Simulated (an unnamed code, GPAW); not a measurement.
# TePtSe (model structure): second-harmonic generation and kin

Wanted: χ(2) of TePtSe (model structure) below and across the gap. The cell was made here by substitution or stacking, whether or not such a phase is known. The cell is first relaxed with the unnamed code.

Calculated with GPAW 26.7.0; DFT, RPBE, plane-wave PAW (GPAW data sets), scalar-relativistic, independent-particle second-harmonic generation.

## (1) Starting point

The cell holds 3 atoms: 1 Pt, 1 Te and 1 Se. Cell: a = 3.825 Å, b = 3.825 Å, c = 28.981 Å, α = 90.0°, β = 90.0°, γ = 120.0°. All Ni replaced by Pt in a single layer of NiTeSe. Vacuum lies along c. The height across the vacuum is the one that the program set for its solve, not the one typed.

## (2) Relaxation

The structure was built or cut out here, so it is relaxed before any spectrum is computed.

This step: DFT, RPBE, plane-wave PAW, default files, scalar-relativistic, relaxation (unnamed code).

input.yaml reads:

```yaml
crystal:
  lattice:
    - [3.8245744113, -2.9e-09, 0.0]
    - [-1.9122872032, 3.3121786003, 0.0]
    - [0.0, 0.0, 18.51915103]
  atoms:
    - { symbol: Pt, position: [0.3333333333, 0.6666666667, 0.50552657] }
    - { symbol: Te, position: [0.6666666667, 0.3333333333, 0.43006232] }
    - { symbol: Se, position: [0.0, 0.0, 0.56993768] }
  periodic: [true, true, false]
kpoints:
  mp_grid: { grid: [7, 7, 1] }
scf:
  occupations: { method: fermi_dirac, width: 0.05 }
hamiltonian:
  xc: rpbe
output:
  forces: true
  stress: true
relax:
  f_tol: 0.02
  max_steps: 50
  cell: {}
```

The run is started by

```console
dft run input.yaml --threads 1 --pin off --max-ram 4096MiB --backend cpu --events-out ev --progress --plain --runs-dir out
```

Numbers of over 12 decimals in the logs are rounded to 6 here.

The log of the run:

```text
[...]
F+E_penalty+E_count = -25001.90243544 eV   max|allowed force component| = 1.302e-2 eV/Å   (the final SCF, on the basis selected at the relaxed cell)
  cell:  # Å, volume = 386.8972 Å³
    - [3.926248, -2.9406588901915025e-9, 0]
    - [-1.963124, 3.400230, 0]
    - [0, 0, 28.980746]
  atoms:
    - { symbol: Pt, position: [0.333333, 0.666667, 0.321990] }
    - { symbol: Te, position: [0.666667, 0.333333, 0.273525] }
    - { symbol: Se, position: [3.7897208142551405e-19, 1.894860405161072e-18, 0.366540] }
[key lines of the parts left out:]
SCF converged after 10 iterations
Free energy (F): -25001.902435 eV
Fermi energy:    -4.654879 eV
P = ½ c Tr σ = 0.0052 N/m
```

Elapsed: 42 s, on 1 thread of Arm Neoverse V2, shared host; peak memory 0.52 GiB.

With the open boundary the program solves in a cell lengthened to 29.0 Å along the normal; volumes below are of that cell.

The steps of the relaxation:

```csv
step,energy less that of the first step (eV),largest force component (eV/Å),volume (Å³)
1,0.0000,1.5399,367.12
2,-0.0634,1.1198,377.06
3,-0.1851,0.2258,385.49
4,-0.1882,0.0467,386.86
5,-0.1883,0.0131,386.90
6*,-0.1890,0.0130,386.90
```

Relaxation steps marked * repeat the geometry before them on a plane-wave basis chosen anew for their cell, so energy and pressure can jump there.

Forces are held to the 6 operations that the run works with; a distortion that breaks them can't arise in this run.

```csv
cell as run,before,after,change
a (Å),3.825,3.926,+2.7 %
b (Å),3.825,3.926,+2.7 %
```

The atoms that moved most (Å, along periodic axes as changes of fractional coordinates times the final cell, across vacuum about the mean position):

```csv
atom,dx,dy,dz,length
Se3,0.000,0.000,0.068,0.068
Te2,0.000,0.000,-0.037,0.037
Pt1,0.000,0.000,-0.030,0.030
```

The relaxed structure:

```
Pt Te Se
1.0
     3.92625    0.00000    0.00000
    -1.96312    3.40023    0.00000
     0.00000    0.00000   28.98075
Pt Te Se
1 1 1
Cartesian
  0.0000 2.2668 9.3315
  1.9631 1.1334 7.9270
  0.0000 0.0000 10.6226
```

The relaxation ends with a largest force component of 0.013 eV/Å.

## (3) Ground state

First the ground state: is it a metal or has it a gap?

This step: DFT, RPBE, plane-wave PAW (GPAW data sets), scalar-relativistic, ground state (GPAW 26.7.0).

The cell differs from the one that the last finished run ended in (c 28.981 → 18.519 Å).

gs.py reads:

```python
from ase import Atoms
from ase.dft.bandgap import bandgap
from gpaw import GPAW, PW, FermiDirac

atoms = Atoms(['Pt', 'Te', 'Se'],
              cell=[[3.926247934294, -0.000000002922, 0.000000000000],
                    [-1.963123964616, 3.400230454116, 0.000000000000],
                    [0.000000000000, 0.000000000000, 18.519151030000]],
              scaled_positions=[[0.333333333333, 0.666666666667, 0.503063493600],
                                [0.666666666667, 0.333333333333, 0.427220311800],
                                [0.000000000000, 0.000000000000, 0.572779688200]],
              pbc=[True, True, False])
atoms.calc = GPAW(mode=PW(500), xc='RPBE', kpts={'size': (7, 7, 1), 'gamma': True},
                  occupations=FermiDirac(0.05), maxiter=150, txt='gs.txt')
print('energy (eV)', atoms.get_potential_energy())
print('Fermi level (eV)', atoms.calc.get_fermi_level())
print('valence electrons', atoms.calc.get_number_of_electrons())
print('gap (eV)', bandgap(atoms.calc, output=None)[0])
print('direct gap (eV)', bandgap(atoms.calc, direct=True, output=None)[0])
atoms.calc.write('gs.gpw')
```

The run is started by

```console
OMP_NUM_THREADS=1 python gs.py
```

The log of the run:

```text
__  _  _
 | _ |_)|_||  |
 |__||  | ||/\| - 26.7.0

Versions:
  Python: 3.12.14
  ASE:    3.29.0
  Numpy:  2.5.5
  Scipy:  1.18.1
  Libxc:  7.0.0

Input parameters:
  mode=PW(ecut=500.0),
  kpts=MonkhorstPack(size=(7, 7, 1), gamma=True),
  maxiter=150,
  occupations=Occupations(name='fermi-dirac', width=0.05, fixmagmom=False),
  xc=XC(name='RPBE')

Diagonalizing LCAO Hamiltonian
Converting LCAO to pw mode

       SePt

[...]
|         18 |         3.294 |     0.000 |
|         19 |         3.718 |     0.000 |

Gap: 1.099 eV
Transition (v -> c):
  (s=0, k=0, n=13, [0.00, 0.00, 0.00]) -> (s=0, k=6, n=14, [0.43, 0.29, 0.00])
Direct/indirect transitions are different
Direct gap: 1.410 eV
Transition at: (s=0, k=2, n=13, [0.29, -0.14, 0.00])
vacuum-level: 3.515  # V

--- standard output ---
energy (eV) -12.983970
Fermi level (eV) -1.151381
valence electrons 28.0
gap (eV) 1.099037
direct gap (eV) 1.409502
[key lines of the parts left out:]
Converged in 16 steps
Free energy:     -12.983973
dipole moment: (-6.378173, -12.981302, -0.082046)  # |e|*Ang
```

Read-outs, printed or worked out from the files:

| Item | Value |
| --- | --- |
| energy | -12.98 eV |
| Fermi energy | -1.151 eV |
| gap on the k-mesh | 1.099 eV |
| direct gap on the mesh | 1.410 eV |
| electrons | 28 |

There is a gap, 1.10 eV on this mesh (points off the mesh can give less).

## (4) Momentum matrix elements

First the matrix elements, on the mesh without point-group folding.

This step: DFT, RPBE, plane-wave PAW (GPAW data sets), scalar-relativistic, bands at fixed density, momentum matrix elements (GPAW 26.7.0).

nlo.py reads:

```python
from ase.dft.bandgap import bandgap
from gpaw import GPAW, FermiDirac
from gpaw.nlopt.matrixel import make_nlodata

calc = GPAW('gs.gpw').fixed_density(kpts={'size': (18, 18, 1), 'gamma': True}, nbands=33, convergence={'bands': 27},
                                    occupations=FermiDirac(0.001), symmetry={'point_group': False, 'time_reversal': True}, txt='nlo.txt')
print('gap (eV)', bandgap(calc, output=None)[0])
print('direct gap (eV)', bandgap(calc, direct=True, output=None)[0])
print('top band over the Fermi level (eV)', min(calc.get_eigenvalues(kpt=k)[26] for k in range(len(calc.get_ibz_k_points()))) - calc.get_fermi_level())
calc.write('nlo.gpw', mode='all')
make_nlodata('nlo.gpw', ni=2, nf=27).write('mml.npz')
```

The run is started by

```console
OMP_NUM_THREADS=1 python nlo.py
```

The log of the run:

```text
Diagonalizing LCAO Hamiltonian
Converting LCAO to pw mode
convergence criteria:
- Maximum integral of absolute [eigenst]ate change: 4e-08 eV^2 / valence electron
maximum number of iterations: 150

SCF iterations
|iter     |      energy | eigst |  dens |
|iter:   1||             | +2.52 |       |
|iter:   2||             | +0.99 |       |
|iter:   3||             | -0.26 |       |
[...]
|iter:   8||             | -6.27 |       |
|iter:   9||             | -7.14 |       |
|iter:  10||             | -7.61c|       |
SCF steps: 10
  __  _  _
 | _ |_)|_||  |
[...]
Versions:
  Python: 3.12.14
  ASE:    3.29.0
  Numpy:  2.5.5
  Scipy:  1.18.1
  Libxc:  7.0.0

Input parameters:
  mode=PW(ecut=500.0),
  convergence={'bands': 27},
  gpts=array([21, 21, 96]),
  kpts=MonkhorstPack(size=(18, 18, 1), gamma=True),
  maxiter=150,
  nbands=33,
  occupations=Occupations(name='fermi-dirac', width=0.001, fixmagmom=False),
  parallel={},
  symmetry=Symmetry(point_group=False),
  xc=XC(name='RPBE')

--- standard output ---
gap (eV) 1.044823
direct gap (eV) 1.161416
top band over the Fermi level (eV) 8.786741
Calculating momentum matrix elements for spin channel 0.
```

Numbers from this step:

| Item | Value |
| --- | --- |
| direct gap on the mesh | 1.161 eV |

## (5) Second-harmonic generation

χ(2) couples two photons to one and vanishes in a crystal with a centre of inversion.

This step: DFT, RPBE, plane-wave PAW (GPAW data sets), scalar-relativistic, independent-particle second-harmonic generation (GPAW 26.7.0).

shg.py reads:

```python
import numpy as np
from gpaw.mpi import world
from gpaw.nlopt.basic import NLOData
from gpaw.nlopt.shg import get_shg

nlodata = NLOData.load('mml.npz', comm=world)
w = np.linspace(0.05, 6, 121)
for pol in ['xxy', 'xxz', 'zxx', 'zzz']:
    x = get_shg(nlodata, freqs=w, eta=0.05, pol=pol, eshift=0, gauge='lg', out_name=f'shg_{pol}.npy')
    np.savetxt(f'shg_{pol}.txt', np.c_[w, x[1].real * 1e12, x[1].imag * 1e12], fmt='%.5g', header='eV, Re and Im chi(2) in pm/V')
```

The run is started by

```console
OMP_NUM_THREADS=1 python shg.py
```

The log of the run:

```text

--- standard output ---
Calculating SHG spectrum (in 1 cores).
Calculation in the lg gauge for element xxy.

Calculating SHG spectrum (in 1 cores).
Calculation in the lg gauge for element xxz.

Calculating SHG spectrum (in 1 cores).
Calculation in the lg gauge for element zxx.

Calculating SHG spectrum (in 1 cores).
Calculation in the lg gauge for element zzz.
```

This step gave:

* largest chi(2) component at low energy: 150.5 nm pm/V
* largest chi(2) at a resonance: 1248 nm pm/V

Sum at mesh points, not converged in k. |χ(2)(−2ω;ω,ω)| against pump photon energy; values in nm pm/V:

```csv
pump photon energy (eV),xxy,xxz,zxx,zzz
0.25,178,109,153,20.4
0.50,354,212,240,29.0
0.75,1078,411,732,67.5
1.00,574,218,1170,77.8
1.25,212,336,773,27.8
1.50,338,228,260,49.9
1.75,419,157,252,141
2.00,300,150,146,44.6
2.25,336,262,146,141
2.50,242,283,537,67.6
2.75,346,179,349,148
3.00,320,58.4,236,29.2
3.25,73.5,135,149,70.3
3.50,126,75.3,191,62.5
3.75,37.7,74.1,125,32.7
4.00,42.4,32.4,68.0,16.1
4.25,9.48,54.8,30.8,37.0
4.50,24.6,52.7,75.6,52.9
4.75,6.30,26.3,36.2,79.7
5.00,21.0,52.3,48.5,105
5.25,11.3,33.6,55.7,71.6
5.50,22.8,12.3,60.8,61.6
5.75,14.7,8.81,25.3,95.4
6.00,15.3,15.1,6.72,48.6
```

## (6) Shift current

The shift current is the intrinsic part of the bulk photovoltaic effect.

This step: DFT, RPBE, plane-wave PAW (GPAW data sets), scalar-relativistic, independent-particle shift current (GPAW 26.7.0).

shift.py reads:

```python
import numpy as np
from gpaw.mpi import world
from gpaw.nlopt.basic import NLOData
from gpaw.nlopt.shift import get_shift

nlodata = NLOData.load('mml.npz', comm=world)
w = np.linspace(0.0, 8, 121)
for pol in ['xxy', 'xxz', 'zxx', 'zzz']:
    x = get_shift(nlodata, freqs=w, eta=0.05, pol=pol, eshift=0, Etol=0.01, out_name=f'shift_{pol}.npy')
    np.savetxt(f'shift_{pol}.txt', np.c_[w, x[1].real * 1e6], fmt='%.5g', header='eV, sigma in uA/V^2')
```

The run is started by

```console
OMP_NUM_THREADS=1 python shift.py
```

The log of the run:

```text

--- standard output ---
Calculating shift current (in 1 cores).
Calculation for element xxy.

Calculating shift current (in 1 cores).
Calculation for element xxz.

Calculating shift current (in 1 cores).
Calculation for element zxx.

Calculating shift current (in 1 cores).
Calculation for element zzz.
```

This step gave:

| Quantity | Value |
| --- | --- |
| largest shift conductivity in size | 117.1 nm uA/V² |

Sum at mesh points, not converged in k. Shift-current conductivity against photon energy; values in nm uA/V²:

```csv
photon energy (eV),xxy,xxz,zxx,zzz
0.00,0,0,0,0
0.25,-0.246,-0.0729,-0.0844,0.00781
0.50,-0.582,-0.164,-0.202,0.0182
0.75,-1.21,-0.312,-0.440,0.0371
1.00,-2.89,-0.712,-1.34,0.100
1.25,-22.2,-0.805,-14.3,0.466
1.50,-103,-17.6,-16.6,1.09
1.75,-71.0,-28.2,-29.0,3.10
2.00,10.3,-11.7,-13.1,6.45
2.25,-12.9,-17.2,-6.93,2.51
2.50,-34.1,-68.8,-8.23,-0.268
2.75,-13.2,-9.20,-5.59,1.12
3.00,-23.2,-0.0849,-4.77,0.897
3.25,-18.7,3.54,-4.32,2.14
3.50,-9.57,4.42,-2.31,2.74
3.75,-3.44,0.950,-1.75,0.708
4.00,-5.00,3.26,-4.74,-0.621
4.25,-2.52,2.23,-4.61,-1.96
4.50,-4.31,-0.118,-3.72,-10.3
4.75,-2.28,-3.96,-1.82,-7.76
5.00,-4.13,-11.6,3.90,-6.22
5.25,-0.782,-14.7,-0.907,-4.59
5.50,2.81,-8.09,-1.63,3.22
5.75,2.58,-13.8,-0.854,0.465
6.00,3.80,-6.04,-1.21,2.57
6.25,-7.45,-4.06,-1.72,0.633
6.50,-27.2,6.97,-8.34,-2.74
6.75,-0.961,0.796,-4.77,-2.88
7.00,0.0637,-1.46,-6.33,-3.38
7.25,-0.944,1.07,-5.01,-1.22
7.50,-3.00,-1.90,-4.94,-2.68
7.75,-2.88,-1.35,-2.95,0.0155
8.00,-3.19,-1.68,-4.65,-0.615
```

## (7) Scissors in SHG of 1 eV

The gap is opened by hand; the transitions move up and the static response falls.

This step: DFT, RPBE, plane-wave PAW (GPAW data sets), scalar-relativistic, independent-particle second-harmonic generation (GPAW 26.7.0).

shg.py reads:

```python
import numpy as np
from gpaw.mpi import world
from gpaw.nlopt.basic import NLOData
from gpaw.nlopt.shg import get_shg

nlodata = NLOData.load('mml.npz', comm=world)
w = np.linspace(0.05, 6, 121)
for pol in ['xxy', 'xxz']:
    x = get_shg(nlodata, freqs=w, eta=0.05, pol=pol, eshift=1, gauge='lg', out_name=f'shg_{pol}.npy')
    np.savetxt(f'shg_{pol}.txt', np.c_[w, x[1].real * 1e12, x[1].imag * 1e12], fmt='%.5g', header='eV, Re and Im chi(2) in pm/V')
```

The run is started by

```console
OMP_NUM_THREADS=1 python shg.py
```

The log of the run:

```text

--- standard output ---
Calculating SHG spectrum (in 1 cores).
Calculation in the lg gauge for element xxy.

Calculating SHG spectrum (in 1 cores).
Calculation in the lg gauge for element xxz.
```

Read-outs, printed or worked out from the files:

| Quantity | Value |
| --- | --- |
| largest chi(2) component at low energy | 48.63 nm pm/V |
| largest chi(2) at a resonance | 817.8 nm pm/V |

The |χ(2)(−2ω;ω,ω)| by pump photon energy; values in nm pm/V:

```csv
pump photon energy (eV),xxy,xxz
0.25,51.5,38.5
0.50,62.4,45.4
0.75,91.3,63.4
1.00,199,130
1.25,589,248
1.50,264,140
1.75,139,185
2.00,144,166
2.25,221,99.5
2.50,261,205
2.75,230,185
3.00,113,176
3.25,349,246
3.50,633,427
3.75,164,43.4
4.00,70.1,48.8
4.25,95.8,82.8
4.50,30.9,44.2
4.75,26.5,84.2
5.00,18.4,35.7
5.25,27.3,48.4
5.50,22.1,25.7
5.75,8.05,16.7
6.00,13.4,3.21
```

The low-energy χ(2) xxy goes from 151 to 48.6 nm pm/V.

## (8) Summary of results

```json
{
 "largest chi(2) component at low energy (second-harmonic generation, xxy)": "151 nm pm/V",
 "largest shift conductivity in size (shift current)": "117 nm uA/V²",
 "largest chi(2) component at low energy (scissors in SHG of 1 eV, xxy)": "48.6 nm pm/V"
}
```

**Reading.** χ(2) at low energy, read on the largest component that both runs hold, moves in “scissors in SHG of 1 eV” (-68 %). The largest component at low energy is 151 nm pm/V; the highest resonance of the components run reaches 1248 nm pm/V on the program's fine grid, a height that hangs on mesh and broadening. Heights and fine structure depend on the k-mesh and the broadening typed. These are independent-particle sums without local fields or excitons; the scissors shift is typed, and χ(2) falls as the gap grows. The scripts print values over the cell's volume; the tables give them times the cell height, 1.85 nm. Far below the gap xxz and zxx should agree (Kleinman symmetry); they don't here, so these values are doubtful. Spin-orbit coupling is left out although heavy atoms are present.

[Machine, clock and banner lines and Python warnings are left out of the logs.]

[Logs are printed without paths, hosts, clocks, repeated set-up lines and the standing remarks that a program may print on its own settings, such as how far it seeks lower states.]

[Hosts, paths, dates, database ids (printed as entryN), source tags and the programs' standing remarks are cut or masked in the printed files.]
